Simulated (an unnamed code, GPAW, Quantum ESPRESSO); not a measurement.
# The (111) face of rock-salt SnSe (slab Sn5Se6): surface electronic structure, part 3 of 9

Aim: the bands that angle-resolved photoemission would see on the (111) face of rock-salt SnSe (slab Sn5Se6), and the vacuum level.

unnamed code, Quantum ESPRESSO 7.5 and GPAW 26.7.0; DFT, LDA, plane-wave PAW, default files, scalar-relativistic (the session's first sound run).

So far, work function, upper face (eV): step 3 (relaxing the atoms) 5.69; step 4 (bands by layer) 5.69. Also gap on the k-mesh (eV): step 2 (the crystal that the slab is cut from) 0.611.

## (5) With spin–orbit coupling

This step: DFT, LDA, plane-wave PAW, default files, with spin-orbit coupling (unnamed code).

Spin–orbit coupling splits and shifts levels of heavy atoms, so the bands are solved again with spinors.

Input file input.yaml:

```yaml
crystal:
  lattice:
    - [4.2567828227, 0.0, 0.0]
    - [2.1283914114, 3.6864820629, 0.0]
    - [0.0, 0.0, 30.3782431026]
  atoms:
    - { symbol: Se, position: [0.6666666667, 0.6666666667, 0.7665749263] }
    - { symbol: Sn, position: [0.3333333333, 0.3333333333, 0.7242301351] }
    - { symbol: Se, position: [0.0, 0.0, 0.6620909298] }
    - { symbol: Sn, position: [0.6666666667, 0.6666666667, 0.61441243] }
    - { symbol: Se, position: [0.3333333333, 0.3333333333, 0.557206215] }
    - { symbol: Sn, position: [0.0, 0.0, 0.5] }
    - { symbol: Se, position: [0.6666666667, 0.6666666667, 0.442793785] }
    - { symbol: Sn, position: [0.3333333333, 0.3333333333, 0.38558757] }
    - { symbol: Se, position: [0.0, 0.0, 0.3379090702] }
    - { symbol: Sn, position: [0.6666666667, 0.6666666667, 0.2757698649] }
    - { symbol: Se, position: [0.3333333333, 0.3333333333, 0.2334250737] }
kpoints:
  mp_grid: { grid: [12, 12, 1] }
  band_path:
    path:
      - [0.6666666666667, 0.3333333333333, 0.0]
      - [0.0, 0.0, 0.0]
      - [0.5, 0.0, 0.0]
      - [0.6666666666667, 0.3333333333333, 0.0]
    npoints: 20
scf:
  occupations: { method: fermi_dirac, width: 0.05 }
  n_extra_bands: 34
hamiltonian:
  xc: lda
  pseudopotentials: { kind: paw_fr }
output:
  forces: true
  write_potential: true
  volumetric_format: []
  fatbands: true
magnetization:
  noncollinear: true
  spin_orbit: true
```

Started as:

```sh
$ dft run input.yaml --threads 4 --pin off --max-ram 14336MiB --backend cpu --events-out ev --progress --plain --runs-dir out
```

Numbers of over 12 decimals in the logs are rounded to 6 here.

The log of the run:

```text
[...]
non-collinear run that drives no moment, with spin-orbit: no starting moment large enough to seed its density (crystal.atoms[].spin), no starting occupations that ask for one, no magnetisation constraint and no magnetic field, so the semilocal B_xc is pinned to zero
Crystal: 11 atoms, lattice volume = 476.712 Å³
Basis set: ecut = 420 eV, 9263 PW (Γ)
Bands: 200, of which v1, the nominal top of the filled ones, is band 166 counted from 1 (165 counted from 0)
Symmetry: 12 space group operations + 12 with time reversal
[...]
k-points: 19 of 144
Projection manifold: j_resolved (fully-relativistic pseudo-atomic orbitals)
[...]
SCF iter   1: F=—  HF=-61713.114814 eV  |F-HF|=—  |Δ(HF+E_count)|=         —  Δρ=1.94e-2  dr2=4.74e0  dr2_m=0.00e0 (ungated)  ethr=2.85e-3  |M|=0.00e0 ∫|m|=0.00e0 μB  |m|>n=0.0e0 m-floor=0.0e0 τ_xc=0.0e0  β_m=1.00  ⟨swp⟩=4.2  Hψ=10301  notcnv=0  defer=2
[...]
spin=Noncollinear: LDOS preconditioning applied to the charge; magnetization (m_x, m_y, m_z) channels mix plain (no charge-response kernel on spin).
SCF iter   2: F=—  HF=-61712.166037 eV  |F-HF|=—  |Δ(HF+E_count)|=   9.49e-1  Δρ=8.50e-3  dr2=7.49e-1  dr2_m=0.00e0 (ungated)  ethr=2.85e-3  |M|=0.00e0 ∫|m|=0.00e0 μB  |m|>n=0.0e0 m-floor=0.0e0 τ_xc=0.0e0  β_m=0.96  ⟨swp⟩=3.2  Hψ=2876  notcnv=0  defer=26
[...]
SCF iter  11: F=-61712.039939 eV  HF=-61712.039939 eV  |F-HF|=1.91e-8  |Δ(HF+E_count)|=   6.45e-9  Δρ=8.52e-7  dr2=1.84e-8  dr2_m=0.00e0 (ungated)  ethr=6.02e-11  |M|=0.00e0 ∫|m|=0.00e0 μB  |m|>n=0.0e0 m-floor=0.0e0 τ_xc=0.0e0  ⟨swp⟩=17.7  Hψ=14704  notcnv=0
SCF 1 converged in 11 iterations: F = -61712.039939 eV  dr2 = 1.84e-8
[...]
SCF converged after 11 iterations
Magnetization: |M| = 0.0000 μB,  M = (+0.0000, +0.0000, +0.0000) μB
Absolute magnetization: 0.0000 μB (∫|m|)
  site 0: m = (+0.0000, +0.0000, +0.0000) μB, |m| = 0.0000 μB  (R = 1.14 Å)
  site 1: m = (+0.0000, +0.0000, +0.0000) μB, |m| = 0.0000 μB  (R = 1.14 Å)
  site 2: m = (+0.0000, +0.0000, +0.0000) μB, |m| = 0.0000 μB  (R = 1.18 Å)
  site 3: m = (+0.0000, +0.0000, +0.0000) μB, |m| = 0.0000 μB  (R = 1.18 Å)
  site 4: m = (+0.0000, +0.0000, +0.0000) μB, |m| = 0.0000 μB  (R = 1.24 Å)
  site 5: m = (+0.0000, +0.0000, +0.0000) μB, |m| = 0.0000 μB  (R = 1.24 Å)
  site 6: m = (+0.0000, +0.0000, +0.0000) μB, |m| = 0.0000 μB  (R = 1.24 Å)
  site 7: m = (+0.0000, +0.0000, +0.0000) μB, |m| = 0.0000 μB  (R = 1.18 Å)
  site 8: m = (+0.0000, +0.0000, +0.0000) μB, |m| = 0.0000 μB  (R = 1.18 Å)
  site 9: m = (+0.0000, +0.0000, +0.0000) μB, |m| = 0.0000 μB  (R = 1.14 Å)
  site 10: m = (+0.0000, +0.0000, +0.0000) μB, |m| = 0.0000 μB  (R = 1.14 Å)
Free energy (F): -61712.039939 eV
[...]
Internal energy: -61711.985656 eV  (E = F + TS)
E sigma→0 (E₀):  -61712.012798 eV
Entropy (-TS):   -0.054283 eV (-4.935 meV/atom)
Fermi energy:    3.109814 eV
[...]
--- Forces (eV/Å), atoms counted from 1 ---
  atom   1  Se     0.00000000    -0.00000000    -0.00788980
  atom   2  Sn    -0.00000000     0.00000000    -0.00095958
  atom   3  Se     0.00000000    -0.00000000     0.01065978
  atom   4  Sn    -0.00000000     0.00000000    -0.18509908
  atom   5  Se     0.00000000    -0.00000000    -0.29008135
  atom   6  Sn    -0.00000000    -0.00000000     0.00000000
  atom   7  Se    -0.00000000     0.00000000     0.29008135
  atom   8  Sn     0.00000000    -0.00000000     0.18509908
  atom   9  Se    -0.00000000     0.00000000    -0.01065978
  atom  10  Sn     0.00000000    -0.00000000     0.00095958
  atom  11  Se    -0.00000000     0.00000000     0.00788980
  max |Σ_I F_I| component: 1.07e-17 eV/Å
--- Band table (eV; the first three rows and the last of 19) ---
  k-point 0: bands = [... 162 lower, 2.5949, 2.5949, 2.7299, 2.7299, 2.8642, 2.8642, 3.2073, 3.2073, ... 30 higher]
  k-point 1: bands = [... 162 lower, 2.7991, 2.7991, 2.9435, 2.9435, 3.0516, 3.0516, 3.5960, 3.5960, ... 30 higher]
  k-point 2: bands = [... 162 lower, 2.6289, 2.6289, 3.0379, 3.0379, 3.1827, 3.1827, 4.0810, 4.0810, ... 30 higher]
  k-point 18: bands = [... 162 lower, 2.4263, 2.4263, 2.9669, 2.9669, 2.9965, 2.9965, 5.3677, 5.3677, ... 30 higher]
```

Wall time 24 min (4 threads of Arm Neoverse V1, shared host); peak memory 7.8 GiB; 1.6 h of CPU time.

This step gave:

| Property | Result |
| --- | --- |
| free energy | -61712.0399 eV |
| energy at zero smearing | -61712.0128 eV |
| smearing term TS | 0.05428 eV |
| Fermi energy | 3.110 eV |
| work function, upper face | 5.667 eV |
| work function, lower face | 5.667 eV |

The electronic bands at the labelled points (eV, zero at the Fermi level; # counts the bands kept):

| point | #31 | #32 | #33 | #34 | #35 | #36 | #37 | #38 |
| --- | --- | --- | --- | --- | --- | --- | --- | --- |
| K | -0.68 | -0.68 | -0.14 | -0.14 | -0.11 | -0.11 | 2.26 | 2.26 |
| halfway | -0.45 | -0.45 | -0.06 | -0.06 | 0.22 | 0.22 | 1.53 | 1.53 |
| Γ | -0.52 | -0.52 | -0.38 | -0.38 | -0.25 | -0.25 | 0.10 | 0.10 |
| halfway | -0.53 | -0.53 | -0.08 | -0.08 | 0.20 | 0.20 | 1.18 | 1.18 |
| M | -1.22 | -1.22 | -0.39 | -0.39 | 0.57 | 0.57 | 0.84 | 0.84 |
| halfway | -0.44 | -0.44 | -0.07 | -0.07 | 0.09 | 0.09 | 1.66 | 1.66 |
| K | -0.68 | -0.68 | -0.14 | -0.14 | -0.11 | -0.11 | 2.26 | 2.26 |

Side by side:

| quantity | this run | base run | difference |
| --- | --- | --- | --- |
| work function, upper face (eV) | 5.6667 | 5.6862 | -0.0195 |
| work function, lower face (eV) | 5.6667 | 5.6862 | -0.0195 |

Of the bands kept, 4 cross the Fermi level on this path (spinor bands, one electron each).

## (6) Core levels by total-energy differences

This step: DFT, LDA, plane-wave PAW, default files, scalar-relativistic (unnamed code).

XPS shifts tell sites apart. Each chosen atom gets a core hole in a self-consistent pass of its own.

Input file input.yaml:

```yaml
crystal:
  lattice:
    - [4.2567828227, 0.0, 0.0]
    - [2.1283914114, 3.6864820629, 0.0]
    - [0.0, 0.0, 30.3782431026]
  atoms:
    - { symbol: Se_h, position: [0.6666666667, 0.6666666667, 0.7665749263] }
    - { symbol: Sn_h, position: [0.3333333333, 0.3333333333, 0.7242301351] }
    - { symbol: Se_h, position: [0.0, 0.0, 0.6620909298] }
    - { symbol: Sn, position: [0.6666666667, 0.6666666667, 0.61441243] }
    - { symbol: Se, position: [0.3333333333, 0.3333333333, 0.557206215] }
    - { symbol: Sn_h, position: [0.0, 0.0, 0.5] }
    - { symbol: Se, position: [0.6666666667, 0.6666666667, 0.442793785] }
    - { symbol: Sn, position: [0.3333333333, 0.3333333333, 0.38558757] }
    - { symbol: Se, position: [0.0, 0.0, 0.3379090702] }
    - { symbol: Sn, position: [0.6666666667, 0.6666666667, 0.2757698649] }
    - { symbol: Se, position: [0.3333333333, 0.3333333333, 0.2334250737] }
kpoints:
  mp_grid: { grid: [12, 12, 1] }
scf:
  occupations: { method: fermi_dirac, width: 0.05 }
  n_extra_bands: 10
hamiltonian:
  xc: lda
  pseudopotentials: { kind: paw }
output:
  forces: true
  write_potential: true
  volumetric_format: []
  core_levels:
    shells: { Sn_h: "3d", Se_h: "3d" }
    counted_from: fermi_level
    add_spin: always
```

The log of the run:

```text
[...]
Crystal: 11 atoms, lattice volume = 476.712 Å³
Basis set: ecut = 420 eV, 9263 PW (Γ)
Bands: 93, of which v1, the nominal top of the filled ones, is band 83 counted from 1 (82 counted from 0)
Symmetry: 6 space group operations
[...]
k-points: 19 of 144 (time reversal used)
[...]
SCF iter   1: F=—  HF=-61700.920951 eV  |F-HF|=—  |Δ(HF+E_count)|=         —  Δρ=4.76e-3  dr2=6.27e-1  ethr=1.77e-3  ⟨swp⟩=6.4  Hψ=6760  notcnv=0  defer=11
[...]
SCF iter  10: F=-61700.860191 eV  HF=-61700.860191 eV  |F-HF|=2.76e-8  |Δ(HF+E_count)|=   1.26e-8  Δρ=1.37e-6  dr2=2.16e-8  ethr=6.02e-11  ⟨swp⟩=17.1  Hψ=14846  notcnv=0
SCF 1 converged in 10 iterations: F = -61700.860191 eV  dr2 = 2.16e-8
[...]
── core hole 1/4: 3d of Se_h 0 ──
── 3d of Se_h 0: 53.096 eV over the cell without the hole, in 14 iterations ──
── core hole 2/4: 3d of Sn_h 1 ──
── 3d of Sn_h 1: 484.682 eV over the cell without the hole, in 19 iterations ──
── core hole 3/4: 3d of Se_h 2 ──
── 3d of Se_h 2: 53.559 eV over the cell without the hole, in 20 iterations ──
── core hole 4/4: 3d of Sn_h 5 ──
── 3d of Sn_h 5: 484.970 eV over the cell without the hole, in 12 iterations ──
SCF converged after 10 iterations
Free energy (F): -61700.860191 eV
[...]
Internal energy: -61700.801385 eV  (E = F + TS)
E sigma→0 (E₀):  -61700.830788 eV
Entropy (-TS):   -0.058805 eV (-5.346 meV/atom)
Fermi energy:    3.106723 eV
[...]
--- Forces (eV/Å), atoms counted from 1 ---
  atom   1  Se_h     0.00000000    -0.00000000    -0.00846151
  atom   2  Sn_h    -0.00000000     0.00000000     0.00324669
  atom   3  Se_h     0.00000000    -0.00000000     0.00863034
  atom   4  Sn      -0.00000000     0.00000000    -0.18134837
  atom   5  Se      -0.00000000    -0.00000000    -0.29405859
  atom   6  Sn_h     0.00000000     0.00000000     0.00000010
  atom   7  Se      -0.00000000     0.00000000     0.29405853
  atom   8  Sn       0.00000000    -0.00000000     0.18134831
  atom   9  Se      -0.00000000     0.00000000    -0.00863032
  atom  10  Sn       0.00000000    -0.00000000    -0.00324653
  atom  11  Se      -0.00000000     0.00000000     0.00846152
  max |Σ_I F_I| component: 1.68e-7 eV/Å
--- Band table (eV; the first three rows and the last of 19) ---
  k-point 0: bands = [... 79 lower, 2.0218, 2.2708, 2.5775, 2.7221, 2.8579, 3.2332, 4.4586, 4.5984, ... 6 higher]
  k-point 1: bands = [... 79 lower, 2.1415, 2.4821, 2.7856, 2.9623, 3.0187, 3.6232, 4.0337, 4.4966, ... 6 higher]
  k-point 2: bands = [... 79 lower, 2.0744, 2.4453, 2.6191, 3.0478, 3.1536, 4.1082, 4.6226, 4.9915, ... 6 higher]
  k-point 18: bands = [... 79 lower, 2.3153, 2.4255, 2.4255, 2.9732, 2.9732, 5.4149, 5.4929, 5.4929, ... 6 higher]
--- Core levels from the Fermi level (as output.core_levels.counted_from types it; a hole's nearest image at 4.3 Å) ---
  the holes have spin, as output.core_levels.add_spin types it
  atom         alike  shell      binding/eV   shift/eV difference/eV images/eV   SCF
  Se_h 0           1     3d          53.096     +0.000        53.096         –    14
  Sn_h 1           1     3d         484.682     +0.000       484.682         –    19
  Se_h 2           1     3d          53.559     +0.463        53.559         –    20
  Sn_h 5           1     3d         484.970     +0.288       484.970         –    12
  the dataset of Se_h with a 3d hole: scattering error 0.004 eV; free atom: scalar-relativistic, large and small components
  the two lines of Se_h's 3d: 3d3/2 +0.507 eV and 3d5/2 -0.338 eV off its levels, 2 : 3 in strength
  the dataset of Sn_h with a 3d hole: scattering error 0.004 eV; free atom: scalar-relativistic, large and small components
  the two lines of Sn_h's 3d: 3d3/2 +5.041 eV and 3d5/2 -3.361 eV off its levels, 2 : 3 in strength
```

Wall time 7.7 min (4 threads); peak memory 2.1 GiB; 30 min of CPU time.

This step gave:

- free energy: -61700.8602 eV
- energy at zero smearing: -61700.8308 eV
- smearing term TS: 0.05881 eV
- Fermi energy: 3.107 eV
- symmetry operations: 6
- work function, upper face: 5.686 eV
- work function, lower face: 5.686 eV

Each level is the free energy with the hole less that without it. The electron goes to the Fermi level, so the difference is a binding energy from E_F. The hole's nearest image is 4.3 Å away.

| atom | region | shell | level (eV) | shift (eV) | j lines (eV) | doubts |
| --- | --- | --- | --- | --- | --- | --- |
| Se1 | layer 1 | 3d | 53.10 | -0.46 | 53.60 / 52.76 | - |
| Sn2 | layer 2 | 3d | 484.68 | -0.29 | 489.72 / 481.32 | - |
| Se3 | layer 3 | 3d | 53.56 | +0.00 | 54.07 / 53.22 | - |
| Sn6 | middle | 3d | 484.97 | +0.00 | 490.01 / 481.61 | - |

Levels of p, d and f shells are means over their two j lines, weighted by degeneracy; the splitting comes from the atom's own solve. Shifts count from the last listed atom of each element.

The Se 3d lines of the listed atoms alone (other atoms of the cell aren't counted), as Gaussians 0.5 eV wide, no depth weighting. Table of intensity by Se 3d level; read off at these points:

| Se 3d level (eV) | intensity (%) |
| --- | --- |
| 51.80 | 0.00312 |
| 51.90 | 0.0235 |
| 52.00 | 0.140 |
| 52.10 | 0.675 |
| 52.20 | 2.59 |
| 52.30 | 7.99 |
| 52.40 | 19.8 |
| 52.50 | 39.2 |
| 52.60 | 62.9 |
| 52.70 | 82.5 |
| 52.80 | 91.2 |
| 52.90 | 91.2 |
| 53.00 | 90.8 |
| 53.10 | 94.7 |
| 53.20 | 99.4 |
| 53.24 | 100.0 |
| 53.30 | 98.9 |
| 53.40 | 92.9 |
| 53.50 | 84.5 |
| 53.60 | 75.8 |
| 53.70 | 67.6 |
| 53.80 | 62.0 |
| 53.90 | 60.8 |
| 54.00 | 61.2 |
| 54.10 | 57.0 |
| 54.20 | 45.5 |
| 54.30 | 29.8 |
| 54.40 | 15.8 |
| 54.50 | 6.71 |
| 54.60 | 2.30 |
| 54.70 | 0.627 |
| 54.80 | 0.139 |
| 54.90 | 0.0242 |
| 55.00 | 0.00344 |

The Sn 3d5/2 lines of the listed atoms alone (other atoms of the cell aren't counted), as Gaussians 0.5 eV wide, no depth weighting. Intensity against Sn 3d5/2 level; read off at these points:

| Sn 3d5/2 level (eV) | intensity (%) |
| --- | --- |
| 480.40 | 0.00518 |
| 480.60 | 0.199 |
| 480.80 | 3.15 |
| 481.00 | 21.1 |
| 481.20 | 63.3 |
| 481.40 | 97.5 |
| 481.47 | 100 |
| 481.60 | 89.4 |
| 481.80 | 47.0 |
| 482.00 | 12.0 |
| 482.20 | 1.33 |
| 482.40 | 0.0618 |
| 482.60 | 0.00118 |

[end of part 3 of 9]

[Logs are printed without paths, hosts, clocks, repeated set-up lines and the standing remarks that a program may print on its own settings, such as how far it seeks lower states.]

[Hosts, paths, dates, database ids (printed as entryN), source tags and the programs' standing remarks are cut or masked in the printed files.]

[Maps of the electrostatic potential energy from the unnamed code leave out the sawtooth potential of an applied field or a dipole correction, so their vacuum need not be flat; work functions include it.]
